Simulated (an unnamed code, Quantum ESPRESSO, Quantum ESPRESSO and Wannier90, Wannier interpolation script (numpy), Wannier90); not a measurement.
## Spin Hall response of NbRu

How well does NbRu turn a charge current into a spin current?

Main program and level: Quantum ESPRESSO and Wannier90; PBE, plane waves, spinors with spin–orbit coupling; Wannier interpolation.

**1. Starting point**

Symmetry: P4/mmm, No. 123, tetragonal system. The conventional cell has a = 3.000 Å, b = 3.000 Å, c = 3.380 Å, α = 90.00°, β = 90.00°, γ = 90.00°. Nearest to Nb lie 8 Ru at 2.71 Å and 4 Nb at 3.00 Å. Ru has 8 Nb at 2.71 Å and 4 Ru at 3.00 Å nearest. Farther neighbours are not listed.

Coordinates:

```cif
data_structure
_symmetry_space_group_name_H-M 'P4/mmm'
_symmetry_Int_Tables_number 123
_cell_length_a 3.0000
_cell_length_b 3.0000
_cell_length_c 3.3800
_cell_angle_alpha 90.000
_cell_angle_beta 90.000
_cell_angle_gamma 90.000
_cell_volume 30.42
loop_
_atom_site_label
_atom_site_type_symbol
_atom_site_symmetry_multiplicity
_atom_site_Wyckoff_symbol
_atom_site_fract_x
_atom_site_fract_y
_atom_site_fract_z
_atom_site_occupancy
Nb1 Nb 1 a 0.00000 0.00000 0.00000 1
Ru1 Ru 1 d 0.50000 0.50000 0.50000 1
```

The cell is taken from the Crystallography Open Database. 

**2. Self-consistent run**

Without spin–orbit coupling the spin Hall conductivity of a non-magnetic crystal vanishes, so the run uses two-component states. It also sets the energy scale for the windows of the Wannier step.

scf.in reads:

```
&control
  calculation = 'scf', prefix = 'w', outdir = './tmp', pseudo_dir = './pseudo'
/
&system
  ibrav = 0, nat = 2, ntyp = 2
  ecutwfc = 71
  occupations = 'smearing', smearing = 'fd', degauss = 0.003675
  nbnd = 55
  noncolin = .true., lspinorb = .true.
/
&electrons
  conv_thr = 1e-09, mixing_beta = 0.4, mixing_mode = 'plain', electron_maxstep = 100
/
CELL_PARAMETERS angstrom
 3.00000000 0.00000000 0.00000000
 0.00000000 3.00000000 0.00000000
 0.00000000 0.00000000 3.38000000
ATOMIC_SPECIES
 Nb 1.0 Nb.upf
 Ru 1.0 Ru.upf
ATOMIC_POSITIONS crystal
 Nb 0.00000000 0.00000000 0.00000000
 Ru 0.50000000 0.50000000 0.50000000
K_POINTS automatic
 7 7 6 0 0 0
```

Started as:

```console
OMP_NUM_THREADS=1 mpirun -n 2 pw.x -nk 2 -in scf.in > scf.out
```

Output:

```text
[excerpt: banner, timings and solver notes left out]
Program PWSCF v.7.5 starts
     bravais-lattice index     =            0
     lattice parameter (alat)  =       5.6692  a.u.
     unit-cell volume          =     205.2843 (a.u.)^3
     number of atoms/cell      =            2
     number of atomic types    =            2
     number of electrons       =        29.00
     number of Kohn-Sham states=           55
     kinetic-energy cutoff     =      71.0000  Ry
     charge density cutoff     =     284.0000  Ry
     scf convergence threshold =      1.0E-09
     mixing beta               =       0.4000
     number of iterations used =            8  plain     mixing
     Exchange-correlation= PBE
                           (   1   4   3   4   0   0   0)
     Non magnetic calculation with spin-orbit
     celldm(1)=   5.669178  celldm(2)=   0.000000  celldm(3)=   0.000000
     celldm(4)=   0.000000  celldm(5)=   0.000000  celldm(6)=   0.000000
     crystal axes: (cart. coord. in units of alat)
               a(1) = (   1.000000   0.000000   0.000000 )
               a(2) = (   0.000000   1.000000   0.000000 )
               a(3) = (   0.000000   0.000000   1.126667 )
     reciprocal axes: (cart. coord. in units 2 pi/alat)
               b(1) = (  1.000000  0.000000  0.000000 )
               b(2) = (  0.000000  1.000000  0.000000 )
               b(3) = (  0.000000  0.000000  0.887574 )
     PseudoPot. # 1 for Nb read from file:
     ./pseudo/Nb.upf
     Pseudo is Norm-conserving + core correction, Zval = 13.0
     Generated using ONCVPSP code by D. R. Hamann
     PseudoPot. # 2 for Ru read from file:
     ./pseudo/Ru.upf
     Pseudo is Norm-conserving + core correction, Zval = 16.0
     Generated using ONCVPSP code by D. R. Hamann
     atomic species   valence    mass     pseudopotential
     Nb               13.00     1.00000     Nb( 1.00)
     Ru               16.00     1.00000     Ru( 1.00)
     16 Sym. Ops., with inversion, found
   Cartesian axes
     site n.     atom                  positions (alat units)
         1        Nb     tau(   1) = (   0.0000000   0.0000000   0.0000000  )
         2        Ru     tau(   2) = (   0.5000000   0.5000000   0.5633333  )
     number of k points=    40  Fermi-Dirac smearing, width (Ry)=  0.0037
                       cart. coord. in units 2pi/alat
        k(    1) = (   0.0000000   0.0000000   0.0000000), wk =   0.0034014
        k(    2) = (   0.0000000   0.0000000   0.1479290), wk =   0.0068027
[... cut ...]
   -19.9194 -19.9194 -10.9742 -10.9742  -9.0230  -9.0230  -8.7621  -8.7621
    16.5784  16.5784  16.7982  16.7982  17.4906  17.4906  17.6558  17.6558
    21.3740  21.3740  21.8712  21.8712  22.9812  22.9812  23.3041  23.3041
    24.5849  24.5849  25.8892  25.8892  27.4586  27.4586  28.6616  28.6616
    32.9117  32.9117  34.2090  34.2090  34.6457  34.6457  34.7367  34.7367
    36.6182  36.6182  38.3149  38.3149  45.1039  45.1194  45.1195
          k = 0.4286 0.4286 0.2959 (  2067 PWs)   bands (ev):
   -50.8810 -50.8810 -33.2408 -33.2408 -23.3126 -23.3126 -19.9628 -19.9628
   -19.9377 -19.9377 -11.0115 -11.0115  -9.0376  -9.0376  -8.8467  -8.8467
    17.4848  17.4848  17.7862  17.7862  18.0155  18.0155  18.3591  18.3591
    20.2164  20.2164  20.3016  20.3016  22.2981  22.2981  22.6956  22.6956
    24.8374  24.8374  25.8741  25.8741  29.7379  29.7379  31.0381  31.0381
    31.1637  31.1637  33.2924  33.2924  34.1278  34.1278  34.7537  34.7537
    35.5977  35.5977  36.9963  36.9963  44.3753  44.3753  44.5277
          k = 0.4286 0.4286-0.4438 (  2082 PWs)   bands (ev):
   -50.8804 -50.8804 -33.2370 -33.2370 -23.3149 -23.3149 -19.9579 -19.9579
   -19.9470 -19.9470 -11.0305 -11.0305  -9.0450  -9.0450  -8.8882  -8.8882
    18.1807  18.1807  18.2660  18.2660  18.7256  18.7256  19.1225  19.1225
    19.2380  19.2380  19.3641  19.3641  21.5831  21.5831  22.5969  22.5969
    24.9772  24.9772  25.8924  25.8924  30.3233  30.3233  31.1762  31.1762
    31.8364  31.8364  32.9139  32.9139  33.9697  33.9697  34.4070  34.4070
    35.1582  35.1582  36.1215  36.1215  45.6749  45.6749  46.0139
     the Fermi energy is    21.9256 ev
!    total energy              =    -326.74832120 Ry
     estimated scf accuracy    <          3.4E-10 Ry
     smearing contrib. (-TS)   =      -0.00107672 Ry
     internal energy E=F+TS    =    -326.74724448 Ry
     The total energy is F=E-TS. E is the sum of the following terms:
     one-electron contribution =     -50.91407350 Ry
     hartree contribution      =      45.47110267 Ry
     xc contribution           =     -60.39135379 Ry
     ewald contribution        =    -260.91291985 Ry
     convergence has been achieved in  10 iterations
     XML data file, charge density, pseudopotentials, collected wavefunctions
     Called by init_run:
     Called by electrons:
     Called by c_bands:
     Called by *egterg:
     Called by h_psi:
                                        0.00s GPU  (     777 calls)
     General routines
     Parallel routines
=------------------------------------------------------------------------------=
   JOB DONE.
=------------------------------------------------------------------------------=
=------------------------------------------------------------------------------=
   JOB DONE.
=------------------------------------------------------------------------------=
```

The job ended after 54 s (2 MPI ranks of Arm Neoverse V2, shared host; 1.8 min of CPU time).

This step gave:

```
Fermi energy : 21.93 eV
```

The run, held to time reversal, converged; its Fermi energy lies at 21.93 eV on this program's zero.

**3. Reference path**

A path that lies mostly off the mesh serves as the test of the interpolation.

bands.in reads:

```
&control
  calculation = 'bands', prefix = 'w', outdir = './tmp', pseudo_dir = './pseudo', verbosity = 'low'
/
&system
  ibrav = 0, nat = 2, ntyp = 2
  ecutwfc = 71
  occupations = 'smearing', smearing = 'fd', degauss = 0.003675
  nbnd = 55
  noncolin = .true., lspinorb = .true.
/
&electrons
  conv_thr = 1e-09, mixing_beta = 0.4, mixing_mode = 'plain', electron_maxstep = 100, diago_full_acc = .true.
/
CELL_PARAMETERS angstrom
 3.00000000 0.00000000 0.00000000
 0.00000000 3.00000000 0.00000000
 0.00000000 0.00000000 3.38000000
ATOMIC_SPECIES
 Nb 1.0 Nb.upf
 Ru 1.0 Ru.upf
ATOMIC_POSITIONS crystal
 Nb 0.00000000 0.00000000 0.00000000
 Ru 0.50000000 0.50000000 0.50000000
K_POINTS crystal_b
6
 0.00000000 0.00000000 0.00000000 10
 0.00000000 0.50000000 0.00000000 10
 0.50000000 0.50000000 0.00000000 10
 0.00000000 0.00000000 0.00000000 10
 0.00000000 0.00000000 0.50000000 10
 0.00000000 0.50000000 0.50000000 10
```

Started as:

```console
OMP_NUM_THREADS=1 mpirun -n 2 pw.x -nk 2 -in bands.in > bands.out
```

Output:

```text
[excerpt: banner, timings and solver notes left out]
[banner, memory and clock lines left out]
     bravais-lattice index     =            0
     lattice parameter (alat)  =       5.6692  a.u.
     unit-cell volume          =     205.2843 (a.u.)^3
     number of atoms/cell      =            2
     number of atomic types    =            2
     number of electrons       =        29.00
     number of Kohn-Sham states=           55
     kinetic-energy cutoff     =      71.0000  Ry
     charge density cutoff     =     284.0000  Ry
     Exchange-correlation= PBE
[...]
-50.8932 -50.8932 -33.2928 -33.2928 -23.2855 -23.2855 -19.9977 -19.9977
   -19.8327 -19.8327 -10.8797 -10.8797  -8.9605  -8.9605  -8.5590  -8.5590
    16.1859  16.1859  16.4026  16.4026  18.4733  18.4733  18.5358  18.5358
    21.0162  21.0162  22.6162  22.6162  22.7587  22.7587  23.0787  23.0787
    23.2310  23.2310  25.5802  25.5802  25.8827  25.8827  26.2649  26.2649
    33.0438  33.0438  33.2516  33.2516  34.3651  34.3651  34.4121  34.4121
    38.7247  38.7247  41.7323  41.7323  42.7188  42.7188  44.0560
     XML data file, pseudopotentials, collected wavefunctions
                                        0.00s GPU  (    1218 calls)
                                        0.00s GPU  (    1218 calls)
```

Elapsed: 51 s, on 2 MPI ranks.

**4. Non-self-consistent run**

This interface needs every point of a uniform mesh, without symmetry, and many empty states for the outer window.

nscf.in reads:

```
&control
  calculation = 'nscf', prefix = 'w', outdir = './tmp', pseudo_dir = './pseudo', verbosity = 'low'
/
&system
  ibrav = 0, nat = 2, ntyp = 2
  ecutwfc = 71
  occupations = 'smearing', smearing = 'fd', degauss = 0.003675
  nbnd = 90
  noncolin = .true., lspinorb = .true.
  nosym = .true., noinv = .true.
/
&electrons
  conv_thr = 1e-09, mixing_beta = 0.4, mixing_mode = 'plain', electron_maxstep = 100, diago_full_acc = .true.
/
CELL_PARAMETERS angstrom
 3.00000000 0.00000000 0.00000000
 0.00000000 3.00000000 0.00000000
 0.00000000 0.00000000 3.38000000
ATOMIC_SPECIES
 Nb 1.0 Nb.upf
 Ru 1.0 Ru.upf
ATOMIC_POSITIONS crystal
 Nb 0.00000000 0.00000000 0.00000000
 Ru 0.50000000 0.50000000 0.50000000
K_POINTS crystal
100
 0.0000000000 0.0000000000 0.0000000000 0.01000000
 0.0000000000 0.0000000000 0.2500000000 0.01000000
 0.0000000000 0.0000000000 0.5000000000 0.01000000
 ... (the rest of the uniform mesh)
```

Started as:

```console
OMP_NUM_THREADS=1 mpirun -n 2 pw.x -nk 2 -in nscf.in > nscf.out
```

Output:

```text
[excerpt: banner, timings and solver notes left out]
[banner, memory and clock lines left out]
     bravais-lattice index     =            0
     lattice parameter (alat)  =       5.6692  a.u.
     unit-cell volume          =     205.2843 (a.u.)^3
     number of atoms/cell      =            2
     number of atomic types    =            2
     number of electrons       =        29.00
     number of Kohn-Sham states=           90
     kinetic-energy cutoff     =      71.0000  Ry
     charge density cutoff     =     284.0000  Ry
[...]
Dense  grid:    16543 G-vectors     FFT dimensions: (  32,  32,  36)
     The potential is recalculated from file :
     ./tmp/w.save/charge-density
     Starting wfcs are   40 randomized atomic wfcs +   50 random wfcs
     Band Structure Calculation
     End of band structure calculation
     Number of k-points >= 100: set verbosity='high' to print the bands.
     the Fermi energy is    21.8641 ev
     (compare with:    21.9256 eV, computed in scf)
     XML data file, pseudopotentials, collected wavefunctions
                                        0.00s GPU  (    1792 calls)
                                        0.00s GPU  (    1792 calls)
```

It took 3.4 min on 2 MPI ranks.

**5. The interface to Wannier90**

Overlaps between neighbouring points give spreads and the position operator; the spin matrices serve the spin current.

pw2wan.in reads:

```
&inputpp
  outdir = './tmp', prefix = 'w', seedname = 'w'
  write_mmn = .true., write_amn = .true., write_spn = .true., spn_formatted = .true.
/
```

Started as:

```console
OMP_NUM_THREADS=1 mpirun -n 2 pw2wannier90.x -in pw2wan.in > pw2wannier90.out
```

Output:

```text
[excerpt: banner, timings and solver notes left out]
[banner, memory and clock lines left out]
     Reading nscf_save data
     ./tmp/w.save/
     IMPORTANT: XC functional enforced from input :
     Exchange-correlation= PBE
                           (   1   4   3   4   0   0   0)
     Any further DFT definition will be discarded
     Please, verify this is what you really want
     Reading collected, re-writing distributed wavefunctions
      Spin CASE ( non-collinear )
  Wannier mode is: standalone
  -----------------
  *** Reading nnkp
  -----------------
[...]
0.000000    0.000000    0.000000  1  1  1    1.000000
[... cut ...]
  *** Compute  A projections
  Number of local k points =      100
  AMN calculated
  ---------------
  *** Compute  M
  ---------------
  Number of local k points =      100
  MMN calculated
  ------------------
  *** Compute  Spin
  ------------------
  Number of local k points =      100
  SPIN calculated
  *** Orbital terms are not computed
  *** SHC terms are not computed
  ----------------
  *** Write bands
  ----------------
  *** Plot info is not printed
  *** Parity info is not printed
  ------------
  *** Stop pp
  ------------
     Internal routines:
     Internal routines:
```

It took 44 s on 2 MPI ranks.

**6. Wannier90**

The subspace is chosen for smoothness across the zone with the frozen states kept; with no localisation steps the functions are the projections of the trial orbitals on that subspace.

w.win reads:

```
num_wann = 36
num_bands = 74
exclude_bands = 1-16
dis_win_max = 64.08
dis_froz_max = 24.93
dis_num_iter = 100
dis_conv_tol = 1e-7
dis_mix_ratio = 0.8
num_iter = 0
conv_tol = 1e-6
conv_window = 4
num_print_cycles = 50
guiding_centres = true
spinors = true
spn_formatted = true
write_u_matrices = true
begin projections
f=0.000000,0.000000,0.000000:s;p;d
f=0.500000,0.500000,0.500000:s;p;d
end projections
begin unit_cell_cart
ang
 3.00000000 0.00000000 0.00000000
 0.00000000 3.00000000 0.00000000
 0.00000000 0.00000000 3.38000000
end unit_cell_cart
begin atoms_frac
Nb 0.00000000 0.00000000 0.00000000
Ru 0.50000000 0.50000000 0.50000000
end atoms_frac
mp_grid = 5 5 4
begin kpoints
 0.0000000000 0.0000000000 0.0000000000
 0.0000000000 0.0000000000 0.2500000000
 0.0000000000 0.0000000000 0.5000000000
 ... (the rest of the uniform mesh)
end kpoints
```

Started as:

```console
OMP_NUM_THREADS=1 mpirun -n 2 wannier90.x w > wannier90.out
```

Output:

```text
[excerpt: banners, tables of k-points and intermediate centres left out]
                                    SYSTEM
                                    ------
                              Lattice Vectors (Ang)
                    a_1     3.000000   0.000000   0.000000
                    a_2     0.000000   3.000000   0.000000
                    a_3     0.000000   0.000000   3.380000
                   Unit Cell Volume:      30.42000  (Ang^3)
                        Reciprocal-Space Vectors (Ang^-1)
                    b_1     2.094395   0.000000   0.000000
                    b_2     0.000000   2.094395   0.000000
                    b_3     0.000000   0.000000   1.858931
 *----------------------------------------------------------------------------*
 |   Site       Fractional Coordinate          Cartesian Coordinate (Ang)     |
 +----------------------------------------------------------------------------+
 | nb   1   0.00000   0.00000   0.00000   |    0.00000   0.00000   0.00000    |
 | ru   1   0.50000   0.50000   0.50000   |    1.50000   1.50000   1.69000    |
 *----------------------------------------------------------------------------*
                                ------------
                                K-POINT GRID
[... cut ...]
  WF centre and spread   18  ( -0.000000,  0.000000, -0.000000 )     0.99607176
  WF centre and spread   19  (  1.500000,  1.500000,  1.690000 )     2.09911747
  WF centre and spread   20  (  1.500000,  1.500000,  1.690000 )     2.09911747
  WF centre and spread   21  (  1.500000,  1.500000,  1.690000 )     2.12996025
  WF centre and spread   22  (  1.500000,  1.500000,  1.690000 )     2.12996025
  WF centre and spread   23  (  1.500000,  1.500000,  1.690000 )     2.06670382
  WF centre and spread   24  (  1.500000,  1.500000,  1.690000 )     2.06670382
  WF centre and spread   25  (  1.500000,  1.500000,  1.690000 )     2.06670382
  WF centre and spread   26  (  1.500000,  1.500000,  1.690000 )     2.06670382
  WF centre and spread   27  (  1.500000,  1.500000,  1.690000 )     0.87224532
  WF centre and spread   28  (  1.500000,  1.500000,  1.690000 )     0.87224532
  WF centre and spread   29  (  1.500000,  1.500000,  1.690000 )     0.82815574
  WF centre and spread   30  (  1.500000,  1.500000,  1.690000 )     0.82815574
  WF centre and spread   31  (  1.500000,  1.500000,  1.690000 )     0.82815574
  WF centre and spread   32  (  1.500000,  1.500000,  1.690000 )     0.82815574
  WF centre and spread   33  (  1.500000,  1.500000,  1.690000 )     0.85309610
  WF centre and spread   34  (  1.500000,  1.500000,  1.690000 )     0.85309610
  WF centre and spread   35  (  1.500000,  1.500000,  1.690000 )     0.81608447
  WF centre and spread   36  (  1.500000,  1.500000,  1.690000 )     0.81608447
  Sum of centres and spreads ( 27.000000, 27.000000, 30.420000 )    54.28078344
         Spreads (Ang^2)       Omega I      =    31.999132661
        ================       Omega D      =     0.000290461
                               Omega OD     =    22.281360319
    Final Spread (Ang^2)       Omega Total  =    54.280783440
 Writing checkpoint file w.chk... done
 *---------------------------------------------------------------------------*
 |                               PLOTTING                                    |
 *---------------------------------------------------------------------------*
 *===========================================================================*
 *===========================================================================*
 All done: wannier90 exiting
```

Hardware: 2 MPI ranks.

Wannier90's subspace iteration was stopped at its cap, which is common practice; the check of the interpolation is the first test of the model.

Read from the output:

| Property | Result |
| --- | --- |
| gauge-invariant spread | 32.00 Å² |
| diagonal spread | 2.90e-4 Å² |
| off-diagonal spread | 22.28 Å² |
| total spread | 54.28 Å² |

[end of part 1 of 3]

[Logs and program files are shortened in this print: banners, set-up blocks, solver, clock and traceback lines can be left out without a mark of their own.]

[Logs are printed without paths, hosts, clocks, repeated set-up lines and the standing remarks that a program may print on its own settings, such as how far it seeks lower states.]

[Hosts, paths, dates, database ids (printed as entryN), source tags and the programs' standing remarks are cut or masked in the printed files.]

[Where a cell is said to come from a database of computed structures, the database is the Materials Project.]

[Lattice constants of own cells that a recipe calls measured were typed without a cited source.]
